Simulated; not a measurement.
# The substitutional impurity Sb_F in MgF2 (P4_2/mnm) at charge +1

Wanted: the geometry of Sb_F at charge +1 in MgF2 (P4_2/mnm), and the states that it brings. We take a cell of 72 host atoms with 1 F taken out and 1 Sb put in.

Program: an electronic-structure code. Level of theory: plane-wave PAW DFT, PBEsol; relaxation and single points of a defect supercell at fixed charge in a uniform background. Results are calculated unless marked as measured.

## (1) The starting structure

The cell holds 72 atoms: 24 Mg, 47 F and 1 Sb. Cell: a = 9.279 Å, b = 9.279 Å, c = 9.191 Å, α = 90.0°, β = 90.0°, γ = 90.0°. It derives from MgF2 (space group P4_2/mnm). Nearest the centre at fractional (0.402, 0.598, 0.500): Sb28 at 0.00 Å, Mg25 at 1.99 Å, Mg62 at 2.00 Å, Mg68 at 2.00 Å, F48 at 2.58 Å, F35 at 2.82 Å, F9 at 2.82 Å, F29 at 2.82 Å. The cell carries charge +1.

Coordinates:

```xyz
72
Lattice="9.2787 0.0000 0.0000 0.0000 9.2787 0.0000 0.0000 0.0000 9.1909" Properties=species:S:1:pos:R:3 pbc="T T T"
Mg    2.3197    2.3197    1.5318
Mg    0.0000    0.0000    0.0000
F     3.2315    3.2315    0.0000
F     3.7276    0.9118    1.5318
F     1.4079    1.4079    0.0000
F     0.9118    3.7276    1.5318
Mg    2.3197    2.3197    4.5955
Mg    0.0000    0.0000    3.0636
F     3.2315    3.2315    3.0636
F     3.7276    0.9118    4.5955
F     1.4079    1.4079    3.0636
F     0.9118    3.7276    4.5955
Mg    2.3197    2.3197    7.6591
Mg    0.0000    0.0000    6.1273
F     3.2315    3.2315    6.1273
F     3.7276    0.9118    7.6591
F     1.4079    1.4079    6.1273
F     0.9118    3.7276    7.6591
Mg    2.3197    6.9591    1.5318
Mg    0.0000    4.6394    0.0000
F     3.2315    7.8709    0.0000
F     3.7276    5.5512    1.5318
F     1.4079    6.0472    0.0000
F     0.9118    8.3669    1.5318
Mg    2.3197    6.9591    4.5955
Mg    0.0000    4.6394    3.0636
F     3.2315    7.8709    3.0636
Sb    3.7276    5.5512    4.5955
F     1.4079    6.0472    3.0636
F     0.9118    8.3669    4.5955
Mg    2.3197    6.9591    7.6591
Mg    0.0000    4.6394    6.1273
F     3.2315    7.8709    6.1273
F     3.7276    5.5512    7.6591
F     1.4079    6.0472    6.1273
F     0.9118    8.3669    7.6591
Mg    6.9591    2.3197    1.5318
Mg    4.6394    0.0000    0.0000
F     7.8709    3.2315    0.0000
F     8.3669    0.9118    1.5318
F     6.0472    1.4079    0.0000
F     5.5512    3.7276    1.5318
Mg    6.9591    2.3197    4.5955
Mg    4.6394    0.0000    3.0636
F     7.8709    3.2315    3.0636
F     8.3669    0.9118    4.5955
F     6.0472    1.4079    3.0636
F     5.5512    3.7276    4.5955
Mg    6.9591    2.3197    7.6591
Mg    4.6394    0.0000    6.1273
F     7.8709    3.2315    6.1273
F     8.3669    0.9118    7.6591
F     6.0472    1.4079    6.1273
F     5.5512    3.7276    7.6591
Mg    6.9591    6.9591    1.5318
Mg    4.6394    4.6394    0.0000
F     7.8709    7.8709    0.0000
F     8.3669    5.5512    1.5318
F     6.0472    6.0472    0.0000
F     5.5512    8.3669    1.5318
Mg    6.9591    6.9591    4.5955
Mg    4.6394    4.6394    3.0636
F     7.8709    7.8709    3.0636
F     8.3669    5.5512    4.5955
F     6.0472    6.0472    3.0636
F     5.5512    8.3669    4.5955
Mg    6.9591    6.9591    7.6591
Mg    4.6394    4.6394    6.1273
F     7.8709    7.8709    6.1273
F     8.3669    5.5512    7.6591
F     6.0472    6.0472    6.1273
F     5.5512    8.3669    7.6591
```

The host's dielectric constants go in as inputs: (2.03, 2.03, 2.06) for the electrons alone, (5.73, 5.73, 4.84) with the ions, from a response run on this crystal (DFPT, PBEsol) at that run's own cell.

The cell's shortest repeat is 9.2 Å.

The total moment is held at 3 μB.

## (2) Relaxation, PBEsol

Each atom starts 0.05 Å or so off its site in a random direction: a symmetric start keeps its symmetry, and would miss off-centre moves and Jahn–Teller distortions. Forces are taken at one point at (¼, ¼, ¼). The cell holds 1 electron fewer than the neutral one, with a uniform background that keeps it neutral on the whole. The moment is locked at 3 μB to get this spin state; other moments, where tried, are runs of their own.

The input, qp1_M3.relax/input.yaml:

```yaml
crystal:
  lattice:
    - [4.63936861, 0.0, 0.0]
    - [0.0, 4.63936861, 0.0]
    - [0.0, 0.0, 3.06364118]
  atoms:
    - { symbol: Mg, position: [0.5, 0.5, 0.5] }
    - { symbol: Mg, position: [0.0, 0.0, 0.0] }
    - { symbol: F, position: [0.69653738, 0.69653738, 0.0] }
    - { symbol: F, position: [0.80346262, 0.19653738, 0.5] }
    - { symbol: F, position: [0.30346262, 0.30346262, 0.0] }
    - { symbol: F, position: [0.19653738, 0.80346262, 0.5] }
  supercell: [2, 2, 3]
  defects: [{ substitution: { at: 27, symbol: Sb } }]
total_charge: 1
basis:
  ecutwfc: 420
  xc_grid: 2
hamiltonian:
  xc: pbesol
  pseudopotentials: { kind: paw, paw: { folder: soft_1 }, xc_functional: pbe }
kpoints:
  mp_grid: { grid: [1, 1, 1], shift: [0.25, 0.25, 0.25] }
magnetization:
  spin_polarized: true
  initial_magnetization: 3
  spin_locking: { lock_magnetization: hard }
scf:
  occupations: { method: fixed }
  max_iter: 100
output:
  forces: true
  charged_corrections: { epsilon: [2.03, 2.03, 2.06], static_epsilon: [5.73, 5.73, 4.84] }
relax:
  f_tol: 0.02
  max_steps: 80
  random_displacement: { amplitude: 0.05, seed: 7309 }
checkpoint:
  write: "../qp1_M3.relax.run"
  compress: false
  write_wavefunctions: true
  write_every: 100000
```

Launch:

```
> dft run input.yaml --threads 4 --pin off --max-ram 15073MiB --backend cpu --events-out ev --progress --plain --runs-dir out
```

Numbers of over 12 decimals in the logs are rounded to 6 here.

The program printed:

```text
[... repeated set-up lines and file paths are left out, and long positions are rounded to six places ...]
Engine: dft, x86_64-unknown-linux-gnu
Pseudopotentials: kind: paw
Pseudopotential: Mg, paw, valence charge 10, recommended cutoff 420 eV (normal), soft_1/Mg.paw
Pseudopotential: F, paw, valence charge 7, recommended cutoff 420 eV (normal), soft_1/F.paw
Pseudopotential: Sb, paw, valence charge 15, recommended cutoff 420 eV (normal), soft_1/Sb.paw
Functional definition: PBEsol
  exchange = pbesol_x
  correlation = pbesol_c
Crystal: 72 atoms, lattice volume = 791.292 Å³
Basis set: ecut = 420 eV, 15483 PW (Γ), exchange–correlation on 128×128×128 points (8 copies of the dense FFT grid, shifted against one another)
Bands: 365, of which v1, the nominal top of the filled ones, is band 292 counted from 1 (291 counted from 0)
Symmetry: 1 space group operations
k-points: 1
Non-local potential: Mg, projectors of the file, l = 0: 3, l = 1: 2, l = 2: 1
Non-local potential: F, projectors of the file, l = 0: 2, l = 1: 2, l = 2: 1
Non-local potential: Sb, projectors of the file, l = 0: 2, l = 1: 2, l = 2: 2, l = 3: 1
PAW form: soft (Blöchl's): semilocal exchange-correlation on the pseudo side does not see the compensation charge
PAW frozen core: Mg, regenerated for the run's functional, and the local potential with it (the file was generated under x = pbe(κ = 0.804, μ = 0.219515), c = pbe(β = 0.066725))
PAW frozen core: F, regenerated for the run's functional, and the local potential with it (the file was generated under x = pbe(κ = 0.804, μ = 0.219515), c = pbe(β = 0.066725))
PAW frozen core: Sb, regenerated for the run's functional, and the local potential with it (the file was generated under x = pbe(κ = 0.804, μ = 0.219515), c = pbe(β = 0.066725))
PAW one-centre angular grid: Mg, 110 points (default); XC on 64 Gauss nodes
PAW one-centre angular grid: F, 110 points (default); XC on 64 Gauss nodes
PAW one-centre angular grid: Sb, 590 points (default); XC on 64 Gauss nodes
Initial density: superposition of atomic densities (chi_scale 0.1, normalization cell, long waves 14 % of neutral atoms scaled as one to the charged cell's electrons (reshape's long-wave potential 1.14 eV rms, cloud 1.98 Å wide))
Starting moments: Σ|m| = 3 μB on 72 of 72 sites
Initial wavefunctions: pseudopotential atomic-orbital guess
Functional: x = pbesol(κ = 0.804, μ = 0.123457), c = pbesol(β = 0.046)
SCF iter   1: F=—  HF=-90074.616272 eV  |F-HF|=—  |Δ(HF+E_count)|=         —  Δρ=7.64e-2 (↑6.24e-2 ↓7.64e-2)  dr2=1.85e2  dr2_m=1.91e0  M=3.000 μB ∫|m|=3.160 μB  β_m=0.30  ethr=3.10e-3  ⟨swp⟩=6.0  Hψ=2744  notcnv=0  defer=136
preconditioner: auto → Resta (q_TF=auto, 2.593 Å⁻¹)  ε∞=3.1  [insulator: Δε(μ)=0.143 eV  Ē_g=17.601 eV  n_scr=250 (ndim 8)  ℏωp=25.8 eV  f_vac=0.004  ε∞_Penn≈3.1]
spin=Collinear: Resta preconditioning applied to the charge; magnetization (m = ρ↑ − ρ↓) channel mixes plain (no charge-response kernel on spin).
SCF iter   2: F=—  HF=-90037.330480 eV  |F-HF|=—  |Δ(HF+E_count)|=    3.73e1  Δρ=4.20e-2 (↑3.52e-2 ↓4.20e-2)  dr2=5.00e1  dr2_m=7.01e-1  M=3.000 μB ∫|m|=3.185 μB  β_m=0.41  ethr=3.10e-3  ⟨swp⟩=3.0  Hψ=1330  notcnv=0  defer=143
SCF iter   3: F=—  HF=-90027.926563 eV  |F-HF|=—  |Δ(HF+E_count)|=    9.40e0  Δρ=2.19e-2 (↑1.86e-2 ↓2.19e-2)  dr2=9.58e0  dr2_m=4.25e-1  M=3.000 μB ∫|m|=3.255 μB  β_m=0.46  ethr=3.10e-3  ⟨swp⟩=3.0  Hψ=1328  notcnv=0  defer=142
SCF iter   4: F=—  HF=-90026.614261 eV  |F-HF|=—  |Δ(HF+E_count)|=    1.31e0  Δρ=1.02e-2 (↑8.96e-3 ↓1.02e-2)  dr2=2.74e0  dr2_m=1.21e-1  M=3.000 μB ∫|m|=3.179 μB  β_m=0.65  ethr=1.64e-3  ⟨swp⟩=2.5  Hψ=1065  notcnv=0  defer=141
SCF iter   5: F=—  HF=-90026.208742 eV  |F-HF|=—  |Δ(HF+E_count)|=   4.06e-1  Δρ=2.20e-3 (↑2.05e-3 ↓2.20e-3)  dr2=1.62e-1  dr2_m=1.30e-3  M=3.000 μB ∫|m|=3.102 μB  β_m=0.69  ethr=4.70e-4  ⟨swp⟩=3.0  Hψ=1057  notcnv=0  defer=143
SCF iter   6: F=—  HF=-90026.205848 eV  |F-HF|=—  |Δ(HF+E_count)|=   2.89e-3  Δρ=1.05e-3 (↑9.23e-4 ↓1.05e-3)  dr2=2.07e-2  dr2_m=6.19e-4  M=3.000 μB ∫|m|=3.080 μB  β_m=0.74  ethr=2.78e-5  ⟨swp⟩=2.5  Hψ=1046  notcnv=0  defer=143
SCF iter   7: F=—  HF=-90026.212958 eV  |F-HF|=—  |Δ(HF+E_count)|=   7.11e-3  Δρ=4.36e-4 (↑4.23e-4 ↓4.36e-4)  dr2=3.81e-3  dr2_m=5.86e-5  M=3.000 μB ∫|m|=3.076 μB  β_m=0.76  ethr=3.54e-6  ⟨swp⟩=2.5  Hψ=1006  notcnv=0  defer=143
SCF iter   8: F=—  HF=-90026.216521 eV  |F-HF|=—  |Δ(HF+E_count)|=   3.56e-3  Δρ=1.13e-4 (↑1.11e-4 ↓1.13e-4)  dr2=2.76e-4  dr2_m=8.51e-6  M=3.000 μB ∫|m|=3.074 μB  β_m=0.77  ethr=6.53e-7  ⟨swp⟩=2.0  Hψ=1043  notcnv=0  defer=143
SCF iter   9: F=—  HF=-90026.216660 eV  |F-HF|=—  |Δ(HF+E_count)|=   1.39e-4  Δρ=5.04e-5 (↑3.92e-5 ↓5.04e-5)  dr2=4.52e-5  dr2_m=2.00e-6  M=3.000 μB ∫|m|=3.075 μB  β_m=0.81  ethr=4.73e-8  ⟨swp⟩=2.0  Hψ=1037  notcnv=0  defer=143
SCF iter  10: F=-90026.216687 eV  HF=-90026.216690 eV  |F-HF|=3.77e-6  |Δ(HF+E_count)|=   3.03e-5  Δρ=2.03e-5 (↑1.90e-5 ↓2.03e-5)  dr2=7.51e-6  dr2_m=9.68e-8  M=3.000 μB ∫|m|=3.075 μB  ethr=1.72e-9  ⟨swp⟩=4.0  Hψ=2206  notcnv=0
SCF 1 converged in 10 iterations: F = -90026.216687 eV  dr2 = 7.51e-6
  greatest PAW one-centre occupation: 1.001 electrons in one spin orbital (limit 2), on the Mg atom at site 61 (counted from 0), in its partial waves of l = 1
relax step   1: F+E_penalty+E_count = -90026.21668669 eV  Δ(F+E_penalty+E_count) = +0.000e0 eV  max|allowed force component| = 1.041e1 eV/Å  Δτ_max = 0.0000 Å  (10 SCF iters, dr2 threshold 1.00e-5 eV, accepted)
[... the SCF cycles and remarks between the steps are left out from here to the last step ...]
relax step   2: F+E_penalty+E_count = -90031.95848662 eV  Δ(F+E_penalty+E_count) = -5.742e0 eV  max|allowed force component| = 5.026e0 eV/Å  Δτ_max = 0.1948 Å  (6 SCF iters, dr2 threshold 1.00e-4 eV, accepted)
relax step   3: F+E_penalty+E_count = -90034.75427120 eV  Δ(F+E_penalty+E_count) = -2.796e0 eV  max|allowed force component| = 1.409e0 eV/Å  Δτ_max = 0.1948 Å  (6 SCF iters, dr2 threshold 1.00e-4 eV, accepted)
relax step   4: F+E_penalty+E_count = -90035.95038989 eV  Δ(F+E_penalty+E_count) = -1.196e0 eV  max|allowed force component| = 4.256e-1 eV/Å  Δτ_max = 0.1938 Å  (5 SCF iters, dr2 threshold 1.00e-4 eV, accepted)
relax step   5: F+E_penalty+E_count = -90036.15170991 eV  Δ(F+E_penalty+E_count) = -2.013e-1 eV  max|allowed force component| = 2.882e-1 eV/Å  Δτ_max = 0.2000 Å  (7 SCF iters, dr2 threshold 1.42e-5 eV, accepted)
[...]
relax step  12: F+E_penalty+E_count = -90036.92696431 eV  Δ(F+E_penalty+E_count) = -1.346e-1 eV  max|allowed force component| = 1.538e-1 eV/Å  Δτ_max = 0.2000 Å  (6 SCF iters, dr2 threshold 3.23e-5 eV, accepted)
relax step  13: F+E_penalty+E_count = -90036.98287198 eV  Δ(F+E_penalty+E_count) = -5.591e-2 eV  max|allowed force component| = 1.392e-1 eV/Å  Δτ_max = 0.2000 Å  (7 SCF iters, dr2 threshold 6.85e-6 eV, accepted)
relax step  14: F+E_penalty+E_count = -90037.02271601 eV  Δ(F+E_penalty+E_count) = -3.984e-2 eV  max|allowed force component| = 1.746e-1 eV/Å  Δτ_max = 0.1925 Å  (7 SCF iters, dr2 threshold 5.62e-6 eV, accepted)
relax step  15: F+E_penalty+E_count = -90037.05505289 eV  Δ(F+E_penalty+E_count) = -3.234e-2 eV  max|allowed force component| = 3.273e-1 eV/Å  Δτ_max = 0.1962 Å  (6 SCF iters, dr2 threshold 2.50e-5 eV, accepted)
relax step  16: F+E_penalty+E_count = -90037.08395286 eV  Δ(F+E_penalty+E_count) = -2.890e-2 eV  max|allowed force component| = 3.307e-2 eV/Å  Δτ_max = 0.0455 Å  (5 SCF iters, dr2 threshold 1.00e-4 eV, accepted)
relax step  17: F+E_penalty+E_count = -90037.08395532 eV  Δ(F+E_penalty+E_count) = -2.461e-6 eV  max|allowed force component| = 3.401e-2 eV/Å  Δτ_max = 0.0000 Å  (4 SCF iters, accepted)
SCF iter   1: F=—  HF=-90037.083249 eV  |F-HF|=—  |Δ(HF+E_count)|=         —  Δρ=3.71e-4 (↑3.39e-4 ↓3.71e-4)  dr2=2.03e-3  dr2_m=2.97e-5  M=3.000 μB ∫|m|=3.031 μB  β_m=0.30  ethr=5.41e-6  ⟨swp⟩=5.0  Hψ=1546  notcnv=0  defer=143
SCF iter   2: F=—  HF=-90037.083000 eV  |F-HF|=—  |Δ(HF+E_count)|=   2.49e-4  Δρ=2.59e-4 (↑2.37e-4 ↓2.59e-4)  dr2=9.51e-4  dr2_m=1.46e-5  M=3.000 μB ∫|m|=3.031 μB  β_m=0.62  ethr=3.49e-7  ⟨swp⟩=2.0  Hψ=984  notcnv=0  defer=142
SCF iter   3: F=—  HF=-90037.082838 eV  |F-HF|=—  |Δ(HF+E_count)|=   1.62e-4  Δρ=2.82e-5 (↑2.70e-5 ↓2.82e-5)  dr2=1.38e-5  dr2_m=1.47e-7  M=3.000 μB ∫|m|=3.031 μB  β_m=0.70  ethr=1.63e-7  ⟨swp⟩=2.0  Hψ=1152  notcnv=0  defer=140
SCF iter   4: F=—  HF=-90037.084656 eV  |F-HF|=—  |Δ(HF+E_count)|=   1.82e-3  Δρ=1.27e-5 (↑1.22e-5 ↓1.27e-5)  dr2=2.51e-6  dr2_m=8.43e-9  M=3.000 μB ∫|m|=3.031 μB  β_m=0.65  ethr=2.37e-9  ⟨swp⟩=2.0  Hψ=1150  notcnv=0  defer=139
SCF iter   5: F=—  HF=-90037.084656 eV  |F-HF|=—  |Δ(HF+E_count)|=   2.37e-7  Δρ=3.41e-6 (↑3.28e-6 ↓3.41e-6)  dr2=2.01e-7  dr2_m=1.48e-9  M=3.000 μB ∫|m|=3.031 μB  β_m=0.78  ethr=4.31e-10  ⟨swp⟩=2.0  Hψ=1049  notcnv=0  defer=139
SCF iter   6: F=-90037.084656 eV  HF=-90037.084656 eV  |F-HF|=6.17e-9  |Δ(HF+E_count)|=   8.72e-8  Δρ=1.07e-6 (↑9.85e-7 ↓1.07e-6)  dr2=2.25e-8  dr2_m=1.03e-10  M=3.000 μB ∫|m|=3.031 μB  ethr=1.72e-11  ⟨swp⟩=4.0  Hψ=2104  notcnv=0
SCF 18 converged in 6 iterations: F = -90037.084656 eV  dr2 = 2.25e-8
relax step  18: F+E_penalty+E_count = -90037.08465578 eV  Δ(F+E_penalty+E_count) = -7.005e-4 eV  max|allowed force component| = 8.049e-3 eV/Å  Δτ_max = 0.0065 Å  (6 SCF iters, accepted)
NSCF: frozen V_eff on 1 k-points
the band table was solved once a step of the walk had ended and its energy, with any forces and stress, was formed, with the checks that follow a solve (3057 applications of the Hamiltonian). They found nothing against the state; [...]
SCF converged after 6 iterations
Stability checked in part: among states of this total moment the steps that led to this state did not find it unstable. No probe was made; neither looks for a lower state of another moment (fixed_total_moment; see scf.lower_state_search)
Magnetization: 3.0000 μB (293.0000 up, 290.0000 down)
Absolute magnetization: 3.0356 μB (∫|ρ↑−ρ↓|, with the PAW one-centre terms)
Spin contamination: 0.0023 ħ² per cell (⟨S²⟩ above its minimum at these occupations)
Per-site moments (μB) at R_I (Å): [(0.000359157, 0.814698), (1.9006209669736455e-5, 0.815490), (0.000392618, 0.819105), [... 69 left out ...]
Free energy (F): -90037.084656 eV
Harris-Foulkes:  -90037.084656 eV  (|F-HF|=6.17e-9)
Internal energy: -90037.084656 eV  (E = F + TS)
E sigma→0 (E₀):  -90037.084656 eV
Fermi energy:    6.818043 (↑ 6.818043, ↓ 2.824093) eV
--- Per-component energies (eV) ---
  E_band       = -9835.749608
  E_kinetic    = 11218.464121
  E_local      = -66853.627533  (includes V_loc(G=0)·N_el)
  E_nonlocal   = 9190.918760
  E_hartree    = 23476.341232
  E_xc         = -4327.633878
  E_vxc        = -5554.004926  (∫ρ·V_xc dr)
  E_paw        = -20740.807703  (= ΣΔE_a)
  E_vpaw       = -4790.206565  (= ΣTr[D̂ρ^β])
  E_aug_tail   = 0.027843  (compensation charges beyond the density's cutoff)
  E_ewald      = -42004.506855
  E_core_change = 3.739356  (= ΣΔE_core)
  E_smearing   = -0.000000  (= −TS)
  E_closure    = 0.000000  (closes the sum)
  E_deformation_potential = 13.291366  (in the stress; not in F)
  Σ components = -90037.084656   (vs F -90037.084656, Δ=0.00e0)
--- Forces (eV/Å), atoms counted from 1 ---
  atom   1  Mg    -0.00444726    -0.00236818    -0.00384413
  atom   2  Mg    -0.00213785     0.00287916    -0.00044749
  [... 12 atoms left out ...]
  atom  15  F      0.00307732     0.00348179    -0.00409372
  [... 9 atoms left out ...]
  atom  25  Mg    -0.00368992     0.00804906     0.00022842
  [... 2 atoms left out ...]
  atom  28  Sb    -0.00341240    -0.00358141     0.00126635
  atom  29  F      0.00476005     0.00106217    -0.00132904
  [... 3 atoms left out ...]
  atom  33  F     -0.00126830    -0.00294290    -0.00149649
  [... 1 atom left out ...]
  atom  35  F      0.00490800     0.00084491     0.00121541
  [... 12 atoms left out ...]
  atom  48  F     -0.00499400     0.00674928    -0.00019487
  [... 13 atoms left out ...]
  atom  62  Mg     0.00087492    -0.00188022     0.00131361
  [... 5 atoms left out ...]
  atom  68  Mg     0.00045731    -0.00174525    -0.00100075
  [... 2 atoms left out ...]
  atom  71  F     -0.00082507    -0.00072611     0.00045540
  [... 1 atom left out ...]
  max |Σ_I F_I| component: 1.83e-5 eV/Å
--- Charged-cell corrections in eV (Makov–Payne, q = +1.000 e, ε = [5.730, 5.730, 4.840]) ---
  F (periodic)     = -90037.084656  (uncorrected; the corrections below are reported, never added to it)
  E_corr1          = +0.406973  (monopole, q²α_M/2ε̄L, of the cell on which ε is isotropic)
  F Makov-Payne    = -90036.677683  (F + E_corr1; no measured alignment; for a localised charge, not one spread in a band: unchecked)
  no potential alignment in this run, which stands beside a crystal: run the host's input off dft write-host-input, and read the two finished runs by dft place-levels (neither reads a slab, a wire or a sheet, whose cell leaves a vacuum)
--- Band table (eV) ---
  k-point 0 ↑: bands = ["-68.4820", "-68.3381", "-67.9797", "-67.9794", [... 357 left out ...] "18.1732", "18.2334", "18.2723", "18.3235"]
  k-point 0 ↓: bands = ["-68.4797", "-68.3372", "-67.9791", "-67.9785", [... 357 left out ...] "18.2072", "18.2760", "18.3123", "18.3776"]
--- Relaxed structure (18 steps of the walk, 18 accepted, 0 SCFs on fresh bases) ---
  F+E_penalty+E_count = -90037.08465578 eV   max|allowed force component| = 8.049e-3 eV/Å
  atoms:
    - { symbol: Mg, position: [0.252477, 0.240404, 0.165179] }
    - { symbol: Mg, position: [0.000474, -0.004646, 0.000405] }
    [... 12 atoms left out ...]
    - { symbol: F, position: [0.354086, 0.338976, 0.672926] }
    [... 9 atoms left out ...]
    - { symbol: Mg, position: [0.257695, 0.958505, 0.500395] }
    [... 2 atoms left out ...]
    - { symbol: Sb, position: [0.317952, 0.627139, 0.500362] }
    - { symbol: F, position: [0.130714, 0.651865, 0.305034] }
    [... 3 atoms left out ...]
    - { symbol: F, position: [0.343511, 0.879056, 0.676435] }
    [... 1 atom left out ...]
    - { symbol: F, position: [0.130630, 0.651925, 0.695801] }
    [... 12 atoms left out ...]
    - { symbol: F, position: [0.594179, 0.396178, 0.500398] }
    [... 13 atoms left out ...]
    - { symbol: Mg, position: [0.516330, 0.484083, 0.319010] }
    [... 5 atoms left out ...]
    - { symbol: Mg, position: [0.516308, 0.484061, 0.681778] }
    [... 2 atoms left out ...]
    - { symbol: F, position: [0.654641, 0.642034, 0.668334] }
    [... 1 atom left out ...]
```

It took 6.2 min on 4 threads of Intel Xeon Platinum 8175M at 2.50GHz (Skylake/Cascade Lake), shared host; peak memory 3.3 GiB.

Relaxation path:

| step | energy less that of the first step (eV) | largest force component (eV/Å) |
| --- | --- | --- |
| 1 | 0.0000 | 10.4077 |
| 2 | -5.7418 | 5.0261 |
| 3 | -8.5376 | 1.4090 |
| 4 | -9.7337 | 0.4256 |
| 5 | -9.9350 | 0.2882 |
| 6 | -10.0439 | 0.4029 |
| 7 | -10.1510 | 0.2606 |
| 8 | -10.2195 | 0.1065 |
| 9 | -10.2986 | 0.3378 |
| 10 | -10.4229 | 0.4542 |
| 11 | -10.5757 | 0.2857 |
| 12 | -10.7103 | 0.1538 |
| 13 | -10.7662 | 0.1392 |
| 14 | -10.8060 | 0.1746 |
| 15 | -10.8384 | 0.3273 |
| 16 | -10.8673 | 0.0331 |
| 17 | -10.8673 | 0.0340 |
| 18 | -10.8680 | 0.0080 |

The atoms that moved most (Å, from the sites as typed, ahead of the random displacement, the mean shift of all atoms taken out):

| atom | dx | dy | dz | length |
| --- | --- | --- | --- | --- |
| Mg25 | 0.073 | 1.939 | 0.000 | 1.941 |
| Sb28 | -0.776 | 0.272 | 0.000 | 0.822 |
| F11 | 0.162 | -0.247 | 0.185 | 0.348 |
| F17 | 0.162 | -0.247 | -0.185 | 0.348 |
| F35 | -0.194 | 0.006 | 0.264 | 0.328 |
| F29 | -0.194 | 0.006 | -0.264 | 0.327 |
| F27 | -0.043 | 0.291 | -0.086 | 0.306 |
| F33 | -0.043 | 0.290 | 0.086 | 0.306 |

The largest force component ends at 0.0080 eV/Å, within the tolerance of 0.02 eV/Å. The energy fell by 10.87 eV, counted from the randomly displaced start.

Neighbours of Sb28 at the end:

| atom | distance (Å) |
| --- | --- |
| F29 | 2.509 |
| F35 | 2.510 |
| Mg62 | 2.816 |
| Mg68 | 2.816 |
| F33 | 2.853 |
| F27 | 2.853 |
| F12 | 3.053 |
| Mg25 | 3.125 |
| F9 | 3.126 |
| F15 | 3.127 |
| F22 | 3.182 |
| F34 | 3.182 |

(Part 1 of 2 ends here.)

[Logs are printed without paths, hosts, clocks, repeated set-up lines and the standing remarks that a program may print on its own settings, such as how far it seeks lower states.]

[Hosts, paths, dates, database ids (printed as entryN), source tags and the programs' standing remarks are cut or masked in the printed files.]

[A defect's name tells the site on which it was built; relaxed atoms can leave that site.]

[For some hosts the program warned that the k-mesh of the response run may be too coarse for force constants and the static dielectric constant; such warnings are not shown here.]
